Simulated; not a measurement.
# Void in SrCl2 (90 atoms) in motion, part 2 of 2

Aim: follow void in SrCl2 (90 atoms) for a short time with forces from DFT, then look at structure and electrons in the last frame.

Kohn-Sham DFT, PBE, PAW (set soft_2), plane waves.

The cell: 30 Sr and 60 Cl. The main run has no spin polarisation. Sampling is at Γ alone, for a cell whose shortest periodic width is 14 Å.

So far. Step 2 (Dynamics started at 600 K): Over the second half of 80 fs the temperature averages 407 K, rising from about 346 to 478 K (means over the first and last quarter of that half). The conserved energy stays within 0.034 meV/atom, peak to peak. From first frame to last Cl has the largest mean square displacement, 0.097 Å² at the end; the farthest move is 0.77 Å. The mean temperature of 407 K lies well off the 600 K of the input, so the thermostat hasn't yet brought the run to equilibrium.

## Step 3: Local order late in the run

The g(r) is a mean over the second half; what follows it is taken at the last frame.

Density 2.91 g/cm³, 30.19 Å³ an atom.

Mean of 22 frames. Pair distribution functions g(r), in bins of 0.2 Å:

```
r (Å)  total  Cl-Cl  Cl-Sr  Sr-Sr
 2.50   0.03   0.00   0.07   0.00
 2.70   0.53   0.00   1.19   0.00
 2.90   3.15   0.00   7.07   0.00
 3.10   2.23   0.25   4.76   0.00
 3.30   1.66   1.89   1.85   0.00
 3.50   1.91   4.04   0.24   0.00
 3.70   0.83   1.82   0.04   0.00
 3.90   0.13   0.29   0.00   0.00
 4.10   0.04   0.10   0.00   0.00
 4.30   0.05   0.09   0.00   0.09
 4.50   0.23   0.44   0.00   0.32
 4.70   1.22   1.86   0.00   3.52
 4.90   2.06   2.76   0.00   7.56
 5.10   1.47   2.21   0.01   4.34
 5.30   0.60   0.85   0.31   0.76
 5.50   0.84   0.20   1.67   0.09
 5.70   2.18   0.45   4.45   0.04
 5.90   2.37   1.12   4.21   0.00
 6.10   1.17   1.31   1.32   0.00
 6.30   0.27   0.48   0.13   0.00
 6.50   0.14   0.27   0.01   0.14
 6.70   0.22   0.34   0.00   0.60
 6.90   0.54   0.82   0.01   1.57
 7.10   0.52   0.72   0.12   1.33
 7.30   0.61   0.36   0.92   0.43
 7.50   1.58   1.03   2.49   0.07
 7.70   2.03   2.14   2.44   0.00
 7.90   1.36   2.21   0.85   0.01
```

Bonds by pair of elements; cutoffs follow the first minimum of g(r), held within bounds set by covalent radii, and pairs that aren't listed don't count as bonded:

| pair A-B | cutoff (Å) | bonds | mean length (Å) | spread (Å) | shortest (Å) | B about A | A about B |
| --- | --- | --- | --- | --- | --- | --- | --- |
| Cl-Sr | 3.83 | 230 | 3.03 | 0.197 | 2.66 | 3.83 | 7.67 |

How many atoms have how many bonded neighbours:

```csv
element,mean,3,4,6,7,8
Cl,3.83,10,50,0,0,0
Sr,7.67,0,0,2,6,22
```

Bond angles, per cent of each kind in bins of 5°:

```
angle (°)  Cl-Sr-Cl  Sr-Cl-Sr
    55–60       0.1       0.0
    60–65       3.5       0.0
    65–70      13.9       0.0
    70–75      18.4       0.0
    75–80       5.1       0.0
    80–85       1.7       0.0
    85–90       0.9       0.6
    90–95       0.6       1.2
   95–100       2.1       5.8
  100–105       6.5      14.8
  105–110      12.2      36.7
  110–115      11.8      25.5
  115–120       6.5      10.3
  120–125       1.7       3.3
  125–130       0.9       0.9
  130–135       0.0       0.3
  135–140       0.0       0.0
  140–145       0.0       0.6
  145–150       0.0       0.0
  150–155       0.3       0.0
  155–160       0.5       0.0
  160–165       1.8       0.0
  165–170       2.9       0.0
  170–175       6.5       0.0
  175–180       2.3       0.0
```

Bond angles (no mean is given where the spread exceeds 20°):

| angle | count | mean (°) | spread (°) |
| --- | --- | --- | --- |
| Cl-Sr-Cl | 772 | - | - |
| Sr-Cl-Sr | 330 | 109 | 6.9 |

Bond length by coordination (bonds to H left out):

```csv
element,coordination,atoms,mean bond length (Å)
Cl,3,10,2.97
Cl,4,50,3.04
Sr,6,2,2.88
Sr,7,6,2.96
Sr,8,22,3.06
```

First main peaks of g(r), for some of the pairs, lie near 3.52 Å (Cl-Cl), 2.93 Å (Cl-Sr) and 4.88 Å (Sr-Sr). With the cutoffs above, 83 % of Cl atoms have 4 and 73 % of Sr atoms have 8 bonded neighbours. Bonds at Cl atoms with 3 neighbours average 2.97 Å, against 3.04 Å at those with 4.

## Step 4: Single point at the last frame

The last frame is solved once more, with the analyses that the dynamics left out.

The input, input.yaml:

```yaml
crystal:
  lattice:
    - [13.9534, 0.0, 0.0]
    - [0.0, 13.9534, 0.0]
    - [0.0, 0.0, 13.9534]
  atoms:
    - { symbol: Sr, position: [0.98973, 0.00097, 0.99489] }
    - { symbol: Cl, position: [0.11962, 0.12648, 0.12959] }
    - { symbol: Cl, position: [0.36021, 0.375, 0.38238] }
    - { symbol: Sr, position: [0.99712, 0.24758, 0.24622] }
    [... 80 atom lines left out ...]
    - { symbol: Cl, position: [0.8723, 0.64128, 0.63337] }
    - { symbol: Cl, position: [0.89138, 0.63073, 0.90064] }
    - { symbol: Cl, position: [0.62451, 0.85336, 0.61844] }
    - { symbol: Sr, position: [0.77021, 0.75989, 0.49809] }
    - { symbol: Cl, position: [0.86106, 0.87671, 0.61867] }
    - { symbol: Cl, position: [0.62927, 0.6122, 0.88458] }
kpoints:
  mp_grid: { grid: [1, 1, 1] }
hamiltonian:
  xc: pbe
scf:
  occupations: { method: gaussian, width: 0.025 }
output:
  forces: true
  stress: true
  populations: true
  dos:
    method: { smearing: { sigma: 0.08 } }
    de: 0.1
    projected: { site_lists: { Cl: [Cl], Sr: [Sr] } }
  eigenvalues: true
  write_density: true
  write_potential: true
  volumetric_format: npy
```

Started as:

```bash
$ dft run input.yaml --threads 4 --pin off --max-ram 8192MiB --backend cpu --events-out ev --progress --plain --runs-dir out
```

Numbers of over 12 decimals in the logs are rounded to 6 here.

The program printed:

```text
[...]
Crystal: 90 atoms, lattice volume = 2716.690 Å³
Basis set: ecut = 420 eV, 52923 PW (Γ), exchange–correlation on 192×192×192 points (8 copies of the dense FFT grid, shifted against one another)
Bands: 450, of which v1, the nominal top of the filled ones, is band 360 counted from 1 (359 counted from 0)
Symmetry: 1 space group operations
[...]
k-points: 1
[...]
SCF iter   1: F=—  HF=-171314.369668 eV  |F-HF|=—  |Δ(HF+E_count)|=         —  Δρ=7.57e-4  dr2=6.42e-2  ethr=1.77e-3  ⟨swp⟩=12.0  Hψ=2640  notcnv=0  defer=63
[...]
SCF iter   8: F=-171314.376058 eV  HF=-171314.376058 eV  |F-HF|=2.13e-8  |Δ(HF+E_count)|=   1.67e-7  Δρ=4.46e-7  dr2=1.05e-8  ethr=1.39e-11  ⟨swp⟩=23.0  Hψ=4491  notcnv=0
SCF 1 converged in 8 iterations: F = -171314.376058 eV  dr2 = 1.05e-8
[...]
WARN: The input density's exchange-correlation potential varies sharply where the density is thin. Do not read a vacuum level from v_tot or v_xc, or from such a field of the output density. On a cell that repeats whose density bears no net charge and no dipole along the vacuum's axis use v_es (v_loc + v_h of the components); [...]
SCF converged after 8 iterations
Free energy (F): -171314.376058 eV
[...]
Internal energy: -171314.376058 eV  (E = F + TS)
E sigma→0 (E₀):  -171314.376058 eV
Fermi energy:    5.213576 eV
[...]
--- Forces (eV/Å), atoms counted from 1 ---
  atom   1  Sr     0.55530355    -0.46693409     0.09359382
  atom   2  Cl    -0.14036442     0.17277777     0.01578395
  atom   3  Cl     0.55760740    -0.47930992     0.09879276
  atom   4  Sr     0.43826493     0.01972902     0.09422796
  atom   5  Cl     0.14639010    -0.17907655     0.09492638
  atom   6  Cl     0.00564840     0.67849974    -0.03554127
  atom   7  Sr     0.56038871     0.01676001    -0.16883705
  atom   8  Cl    -0.01744241     0.31073515     0.26864706
  atom   9  Cl     0.09002794    -0.27542010    -0.24029134
  atom  10  Sr     0.25363904    -0.39144280     0.39896297
  atom  11  Cl     0.03792500     0.31177393     0.49015423
  atom  12  Cl    -0.34633823     0.03504610    -0.11890813
  atom  13  Sr     0.30752268     0.33552591    -0.07849121
  atom  14  Cl     0.00456331     0.13086038    -0.28306648
[...]
atom  89  Cl     0.54358645     0.63181177     0.71646906
  atom  90  Cl     0.06682717     0.39069768    -0.02490390
  max |Σ_I F_I| component: 6.50e-5 eV/Å
--- Stress (GPa, compression-positive) ---
        1.811928       0.088045       0.004184
        0.088045       1.674531       0.052504
        0.004184       0.052504       1.767874
  P = ⅓ Tr σ = 1.7514 GPa (17.514 kbar)
--- Band table (eV) ---
[...]
--- Löwdin populations: 90 sites ---
  site symbol       q [e]
     0     Sr      8.3453
     1     Cl      7.7295
     2     Cl      7.7257
[...]
89     Cl      7.7362
  spilling = 0.008345 (of n_electrons = 720.000000)
```

The job ended after 52 s (4 threads of Arm Neoverse V2, shared host; peak memory 3.3 GiB).

The program notes that the exchange-correlation potential is rough where the density is thin.

Numbers from this run:

* free energy: -171314.3761 eV
* free energy per atom: -1903.4931 eV/atom
* SCF cycles: 8
* pressure: 1.751 GPa
* r.m.s. force component: 0.351 eV/Å
* longest force: 1.549 eV/Å
* Fermi energy: 5.214 eV
* gap (highest filled to lowest empty level): 4.449 eV
* spilling of the projection: 0.008345

Neighbours are counted within 3.83 Å (Cl-Sr), the cutoffs taken from the dynamics.

Length of the force by element and coordination:

```
element  coordination  atoms  mean length of the force (eV/Å)  spread  least   most
     Cl           all     60                            0.453   0.211  0.107   1.10
     Cl             3     10                            0.566   0.165  0.296  0.870
     Cl             4     50                            0.430   0.212  0.107   1.10
     Sr           all     30                            0.727   0.285  0.294   1.55
     Sr             6      2                            0.600   0.117  0.482  0.717
     Sr             7      6                            0.796   0.282  0.438   1.15
     Sr             8     22                            0.720   0.292  0.294   1.55
```

Löwdin charges by element and coordination (they lack the spilled electrons, 0.067 e an atom on average):

```csv
element,coordination,atoms,mean charge (e),spread,least,most
Cl,all,60,-0.731,0.0068,-0.749,-0.717
Cl,3,10,-0.736,0.0062,-0.749,-0.726
Cl,4,50,-0.730,0.0064,-0.747,-0.717
Sr,all,30,1.66,0.0098,1.65,1.69
Sr,6,2,1.69,0.0025,1.69,1.69
Sr,7,6,1.67,0.0071,1.66,1.68
Sr,8,22,1.66,0.0044,1.65,1.67
```

States in the cell by windows of 1 eV, zero at the Fermi level; the larger projections on atomic orbitals stand beside the total:

| from (eV) | to (eV) | total | Cl p | Cl s | Sr p |
| --- | --- | --- | --- | --- | --- |
| -18 | -17 | 154.4 | 1.9 | 6.6 | 145.2 |
| -17 | -16 | 3.2 | 0.0 | 2.4 | 0.3 |
| -16 | -15 | 98.1 | 0.1 | 85.2 | 9.5 |
| -15 | -14 | 18.7 | 0.0 | 17.4 | 1.0 |
| -14 | -6 | 0.0 | 0.0 | 0.0 | 0.0 |
| -6 | -5 | 44.7 | 41.5 | 0.1 | 0.4 |
| -5 | -4 | 145.1 | 137.7 | 0.6 | 0.9 |
| -4 | -3 | 123.8 | 120.5 | 0.2 | 0.6 |
| -3 | -2 | 46.4 | 45.6 | 0.0 | 0.1 |
| -2 | 2 | 0.0 | 0.0 | 0.0 | 0.0 |
| 2 | 3 | 11.7 | 0.1 | 0.5 | 0.0 |
| 3 | 4 | 88.4 | 1.3 | 1.2 | 0.0 |

The curve was stored every 0.100 eV, coarse against its broadening of 0.08 eV, so these counts are rough.

Between -26 and -18 eV lie 26 more states.

The stored curve holds about 660 of the 720 electrons; the rest, give or take the few that broadening carries across the Fermi level, lie in deeper levels below its range.

The levels nearest the highest filled one (over half full), pooled over k-points and spins:

```csv
level less the highest filled one (eV),occupation
-0.414,2
-0.36,2
-0.341,2
-0.270,2
-0.237,2
0,2
4.45,0
4.95,0
4.99,0
5.05,0
5.22,0
5.22,0
```

Electrostatic potential energy in the ac plane at fractional y = 0.505, through the centre, with atoms of Sr within 0.45 Å of it. With pseudopotentials it is smooth inside the atoms' cores, unlike the true potential.

Ten even steps from '0' (-66 eV) to '9' (11 eV), each cell a mean:
```
005899999999999987411378999999999998720
468899999999999999877889999999999999874
889999999999999999999999999999999999998
999999999889999999999999999999999999999
999999987546899999999999999999999999999
999999873001689999999999999999999999999
999999874002689999999999999999999999999
999999988767899999999999999999999999999
999999999999999999999999999999999999999
889999999999999999999999999999999999888
368999999999999999999999999999999998742
037899999999999999999999999999999998500
368999999999999999999999999999999998732
889999999999999999999999999999999999888
999999999999999999999999999999999999999
999999988888999999999999999999899999999
999999874225899999999999999886568899999
999999861003789999999999999850004899999
999999875346899999999999999850015899999
999999998888999999999999999987678999999
999999999999999999999999999999999999999
999999999999999999888899999999999999999
778999999999999998633578999999999999887
026899999999999987100058999999999998740
```
Columns run along a (14.0 Å; values clipped at the 3rd and 97th percentile), rows up along c (14.0 Å). Atoms in or near the plane, at fractional coordinates: Sr at (0.00, 0.98), Sr at (0.24, 0.27), Sr at (0.98, 0.51), Sr at (0.25, 0.75), Sr at (0.51, 0.01), Sr at (0.78, 0.25).

Valence density in the ac plane at fractional y = 0.505, through the centre, with atoms of Sr within 0.45 Å of it. It is the smooth field of the valence electrons, not physical close to the nuclei.

Ten steps, logarithmic in the rise over the least value, from '0' (0.0 e/Å³) to '9' (2.6 e/Å³), each cell a mean:
```
998421000000000136899974211000000113699
875321111000011123466543222100000122478
332222221101112222111223332100001122223
001122222333222221100112222100000111110
000111246887532111000011111000000000000
000001369999742100000000000000000000000
000001368999741000000000000000000000000
000111235676421100000000000000000111000
111122222221111100000000000000011111111
432122211100000000000000000000011222345
975211110000000000000000000000001124689
996310000000000000000000000000000125899
975210000000000000000001111100000114789
532111110000111110000012333210011122345
111222221111111111000113444321112222211
001222334554221110000012333323332222110
000112468998521100000001122357875321100
000012479999631000000001112589998521000
000011368887421000000011222589998521000
001122223443211110000122222357775322110
011222221111122221111122322112222222211
222222211001122222344332221100011222222
764221110000011225799863110000001112356
997411000000000137999984100000000013689
```
Columns run along a (14.0 Å), rows up along c (14.0 Å). Atoms in or near the plane, at fractional coordinates: Sr at (0.00, 0.98), Sr at (0.24, 0.27), Sr at (0.98, 0.51), Sr at (0.25, 0.75), Sr at (0.51, 0.01), Sr at (0.78, 0.25).

Mean Löwdin charges: Cl -0.73, Sr +1.66 e (they miss 0.83 % of the electrons, so they add up to more than the cell's charge).

The surroundings of Sr88, whose charge lies farthest from its element's mean, nearest first, numbered as they follow in the input and with coordinates relative to it.

```
atom      x      y      z  distance (Å)  bonds  Löwdin charge (e)     Fx     Fy  Fz (eV/Å)
Sr88   0.00   0.00   0.00          0.00      6               1.69  -0.65  -0.09      -0.28
Cl89   1.27   1.63   1.68          2.66      4              -0.72   0.54   0.63       0.72
Cl78   1.35  -1.77  -1.64          2.77      4              -0.73   0.28  -0.44      -0.29
Cl75  -2.00   1.22  -1.66          2.87      4              -0.75  -0.20   0.23      -0.33
Cl85   1.42  -1.66   1.89          2.89      3              -0.74   0.28  -0.46      -0.07
Cl87  -2.03   1.30   1.68          2.94      4              -0.74  -0.12   0.19       0.43
Cl73   1.49   1.79  -1.80          2.95      4              -0.72  -0.03  -0.13       0.01
Sr13   3.07   3.23   0.10          4.46      8               1.65   0.31   0.34      -0.08
```

The column of bonds counts only the pairs Cl-Sr within 3.83 Å; other neighbours, such as metal atoms beside each other in a compound, aren't counted, and periodic images can show an atom twice.

## Step 5: Results

```
mean temperature, second half                                : 407.3 K
temperature swing, second half                               : 52.56 K
slope of the conserved energy against time, by least squares : 0.0651 meV/atom/ps
free energy per atom                                         : -1903.4931 eV/atom
density                                                      : 2.907 g/cm³
pressure                                                     : 1.751 GPa
r.m.s. force component                                       : 0.351 eV/Å
gap (highest filled to lowest empty level)             : 4.449 eV
wall time of the 2 DFT runs                                  : 12 min
```

In words: Over the second half of 80 fs the temperature averages 407 K, rising from about 346 to 478 K (means over the first and last quarter of that half). The conserved energy stays within 0.034 meV/atom, peak to peak. The mean temperature of 407 K lies well off the 600 K of the input, so the thermostat hasn't yet brought the run to equilibrium. The run spans 0.08 ps, too short for its means to be equilibrium values. With the cutoffs above, 83 % of Cl atoms have 4 and 73 % of Sr atoms have 8 bonded neighbours. Between filled and empty levels lie 4.45 eV at Γ alone; the mesh holds the band edges only if they fold onto it, so the gap at this level can be narrower or closed, while semilocal functionals tend to narrow gaps against experiment.

**Limits.** The pressure of 1.8 GPa is that of one thermal frame at a volume set beforehand, without the kinetic term.

[Logs are printed without paths, hosts, clocks, repeated set-up lines and the standing remarks that a program may print on its own settings, such as how far it seeks lower states.]

[Hosts, paths, dates, database ids (printed as entryN), source tags and the programs' standing remarks are cut or masked in the printed files.]
